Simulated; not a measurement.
## What other settings do to the phonons of TmSb (Fm-3m)

Aim: a phonon run on TmSb (Fm-3m) at the usual settings, then tests of other inputs against it.

Main program and level: unnamed code; DFT LDA, scalar-relativistic, plane waves, PAW.

Report form: the programs' logs are mostly left out.

The database entry behind the starting cell differs from later determinations by our own check (an axis about 0.4 % long against later determinations), so it need not match the best structure at ambient conditions.

In doubt: a part-filled 4f shell, where there is one, can sit in one of many states, so energies may not be the lowest and differences between runs may mislead; derivatives with an open 4f shell can jump between states, which bears on forces and vibrations.

## (1) The structure

It takes space group Fm-3m (No. 225, cubic). Conventional cell: a = 6.041 Å, b = 6.041 Å, c = 6.041 Å, α = 90.00°, β = 90.00°, γ = 90.00°. Tm has 6 Sb at 3.02 Å nearest. Nearest to Sb lie 6 Tm at 3.02 Å. Farther neighbours are not listed.

## (2) Linear response at the zone centre

The cell comes from relaxations at this level that are not shown. The zone centre comes first: it holds the modes that light can see, as far as symmetry allows. No field response is asked, since the mesh shows no gap.

The input, input.yaml:

```yaml
crystal:
  lattice:
    - [0.0, 3.0207493261, 3.0207493261]
    - [3.0207493261, 0.0, 3.0207493261]
    - [3.0207493261, 3.0207493261, 0.0]
  atoms:
    - { symbol: Tm, position: [0.5, 0.5, 0.5], spin: 1.56 }
    - { symbol: Sb, position: [0.0, 0.0, 0.0] }
kpoints:
  mp_grid: { grid: [12, 12, 12] }
hamiltonian:
  xc: lda
scf:
  occupations: { method: gaussian, width: 0.15 }
output:
  eigenvalues: true
  populations: true
magnetization:
  spin_polarized: true
phonons:
  method: dfpt
```

Launch:

```
dft run input.yaml --threads 4 --pin off --max-ram 14336MiB --backend cpu --events-out ev --progress --plain --runs-dir out
```

The job ended after 39 s (4 threads of Arm Neoverse V1, shared host; peak memory 1.4 GiB; 2.4 min of CPU time).

This step gave:

```
magnetization                                           : 1.497 μB
absolute magnetization                                  : 1.497 μB
site moments                                            : 1.422, 0.03013 μB
volume per atom                                         : 27.56 Å³
gap on the k-mesh                                       : 0 eV
sum-rule residual before enforcement                    : 4.65e-5 eV/Å²
point group                                             : m-3m
highest optical mode at the zone centre (no LO-TO term) : 145.4 cm⁻¹
lowest optical zone-centre mode                         : 145.4 cm⁻¹
```

Patterns of degenerate modes are one choice out of their space. The modes at Γ (shares of kinetic energy by element, %):

```
mode  frequency (cm⁻¹)  symmetry  Tm %  Sb %
   1               0.0  acoustic    58    42
   2               0.0  acoustic    58    42
   3               0.0  acoustic    58    42
   4             145.4       T1u    42    58
   5             145.4       T1u    42    58
   6             145.4       T1u    42    58
```

Displacements in mode 6 (145.4 cm⁻¹), the largest set to 1:
```
Tm1  0.00  0.00 -0.72
Sb2  0.00  0.00  1.00
```

Before it was imposed, the acoustic sum rule was missed by 4.6e-5 eV/Å². Small misses are needed for a sound result but don't prove that mesh and cutoff are converged. The lowest optical mode is real, 145 cm⁻¹.

## (3) Response at finite wavevector

Stability and thermal properties need the whole zone. Linear response on a 4×4×4 q mesh gives force constants as far as a supercell of that size would.

input.yaml: that of step 2 with these lines changed.

```diff
@@ -21 +21,8 @@
   method: dfpt
+  qmesh: [4, 4, 4]
+  temperatures: { t_max: 1000, t_step: 50 }
+  qpath:
+    path:
+      - [[0.0, 0.0, 0.0], [0.5, 0.0, 0.5], [0.625, 0.25, 0.625]]
+      - [[0.375, 0.375, 0.75], [0.0, 0.0, 0.0], [0.5, 0.5, 0.5], [0.5, 0.25, 0.75], [0.5, 0.0, 0.5]]
+    npoints: 10
```

Run time: 24 min. Hardware: 4 threads; peak memory 8.4 GiB.

This step gave:

```
sum-rule residual before enforcement                    : 3.24e-4 eV/Å²
lowest frequency on the path                            : 0 cm⁻¹
highest frequency on the path or at a solved wavevector : 148.4 cm⁻¹
mean frequency                                          : 99.5 cm⁻¹
Debye temperature (second moment)                       : 197 K
logarithmic mean frequency                              : 90.7 cm⁻¹
lowest mode on the q mesh (acoustic modes at Γ apart)   : 28.97 cm⁻¹
zero-point energy per atom                              : 18.5 meV
heat capacity at 300 K                                  : 24.41 J/(mol atoms K)
vibrational entropy at 300 K                            : 45.97 J/(mol atoms K)
```

Frequencies (cm⁻¹) solved at each irreducible wavevector; negative means imaginary. Frequencies by wavevector, by row:

```
q in reciprocal lattice units  star  mode 1  mode 2  mode 3  mode 4  mode 5  mode 6
                        0 0 0     1       0       0       0   145.4   145.4   145.4
                     0 0 0.25     8    55.2    55.2    64.5   134.4   134.4   134.7
                     0 0 -0.5     4    95.1    95.1   107.7   111.1   111.1   113.9
                  0 0.25 0.25     6      29      29    98.5   110.9   146.7   146.7
                  0 0.25 -0.5    24    64.6    66.5    72.5   134.1   134.7   136.5
                 0 0.25 -0.25    12    39.5    94.8   102.8     109     112   146.9
                  0 -0.5 -0.5     3    43.4    43.4    52.5   146.4   146.4   148.4
              0.25 -0.5 -0.25     6    46.9    46.9    99.1   109.1   147.3   147.3
```

Symmetry leaves 8 wavevectors to solve. The lowest mode among them, the acoustic zeros apart, lies at q = (0, 0.25, 0.25) and is real, 29.0 cm⁻¹.

## (4) Test: a path without a q mesh

The change under test: a path without a q mesh. Against the base run the input also has a cap on SCF iterations.

input.yaml, the sections that differ from step 3:

```yaml
scf:
  occupations: { method: gaussian, width: 0.15 }
  max_iter: 60
phonons:
  method: dfpt
  qpath: { path: [[0, 0, 0], [0.5, 0, 0]], npoints: 10 }
# crystal, kpoints, hamiltonian, output, magnetization: as in step 3
```

Run time: 0.02 s. Hardware: 4 threads; peak memory 0.031 GiB.

The input was rejected at the start.

The program's message: “Error: invalid value for `phonons.qpath`: set with method: dfpt but no qmesh — the dispersion is interpolated from the force constants that qmesh's solves give; without qmesh the run has at most the z …”

The fault put into the input: a path without a q mesh.

## (5) Test: response accuracy high

The change under test: response accuracy high. The key sets when the response loops end. Against the base run the input also has a 2×2×2 q mesh.

input.yaml, the sections that differ from step 4:

```yaml
scf:
  occupations: { method: gaussian, width: 0.15 }
phonons:
  method: dfpt
  qmesh: [2, 2, 2]
  temperatures: { t_max: 1000, t_step: 50 }
  qpath:
    path:
      - [[0.0, 0.0, 0.0], [0.5, 0.0, 0.5], [0.625, 0.25, 0.625]]
      - [[0.375, 0.375, 0.75], [0.0, 0.0, 0.0], [0.5, 0.5, 0.5], [0.5, 0.25, 0.75], [0.5, 0.0, 0.5]]
    npoints: 10
  response_accuracy: high
# crystal, kpoints, hamiltonian, output, magnetization: as in step 4
```

Run time: 3.7 min. Hardware: 4 threads; peak memory 3.2 GiB; 14 min of CPU time.

Numbers from this step:

```
sum-rule residual before enforcement                  : 1.19e-4 eV/Å²
mean frequency                                        : 99.9 cm⁻¹
Debye temperature (second moment)                     : 198 K
logarithmic mean frequency                            : 91.2 cm⁻¹
lowest mode on the q mesh (acoustic modes at Γ apart) : 43.37 cm⁻¹
zero-point energy per atom                            : 18.59 meV
vibrational entropy at 300 K                          : 45.85 J/(mol atoms K)
```

Frequencies (cm⁻¹) solved at each irreducible wavevector; negative means imaginary. Frequencies by wavevector, by row:

```
q in reciprocal lattice units  star  mode 1  mode 2  mode 3  mode 4  mode 5  mode 6
                        0 0 0     1       0       0       0   145.4   145.4   145.4
                     0 0 -0.5     4    95.1    95.1   107.7   111.1   111.1   113.9
                  0 -0.5 -0.5     3    43.4    43.4    52.5   146.4   146.4   148.4
```

Patterns of degenerate modes are one choice out of their space. Modes at Γ, with each element's share of the kinetic energy:

(Unchanged from step 2.)

With response accuracy high the modes at Γ move by less than 0.1 cm⁻¹.

## (6) Outcome

```yaml
highest_optical_mode_at_the_zone_centre_no_lo_to_term_base: 145 cm⁻¹
lowest_optical_zone_centre_mode_base: 145 cm⁻¹
highest_optical_mode_at_the_zone_centre_no_lo_to_term_response_accuracy_high: 145 cm⁻¹
lowest_optical_zone_centre_mode_response_accuracy_high: 145 cm⁻¹
```

What this shows: With a path without a q mesh the run was refused at the start: a path without a q mesh. With response accuracy high the modes at Γ move by less than 0.1 cm⁻¹. The ferromagnetic order comes from parallel starting moments and need not be the ground state. With no gap, or one that is small against the smearing, the frequencies hang on the k mesh and the smearing, most of all near Kohn anomalies. The 4f shell is treated without a U, so valence and screening may be off. Spin-orbit coupling is left out, which can matter for the heavy elements here. These are harmonic frequencies at zero temperature: anharmonic shifts, linewidths and thermal expansion are left out.

[Logs are printed without paths, hosts, clocks, repeated set-up lines and the standing remarks that a program may print on its own settings, such as how far it seeks lower states.]

[Hosts, paths, dates, database ids (printed as entryN), source tags and the programs' standing remarks are cut or masked in the printed files.]
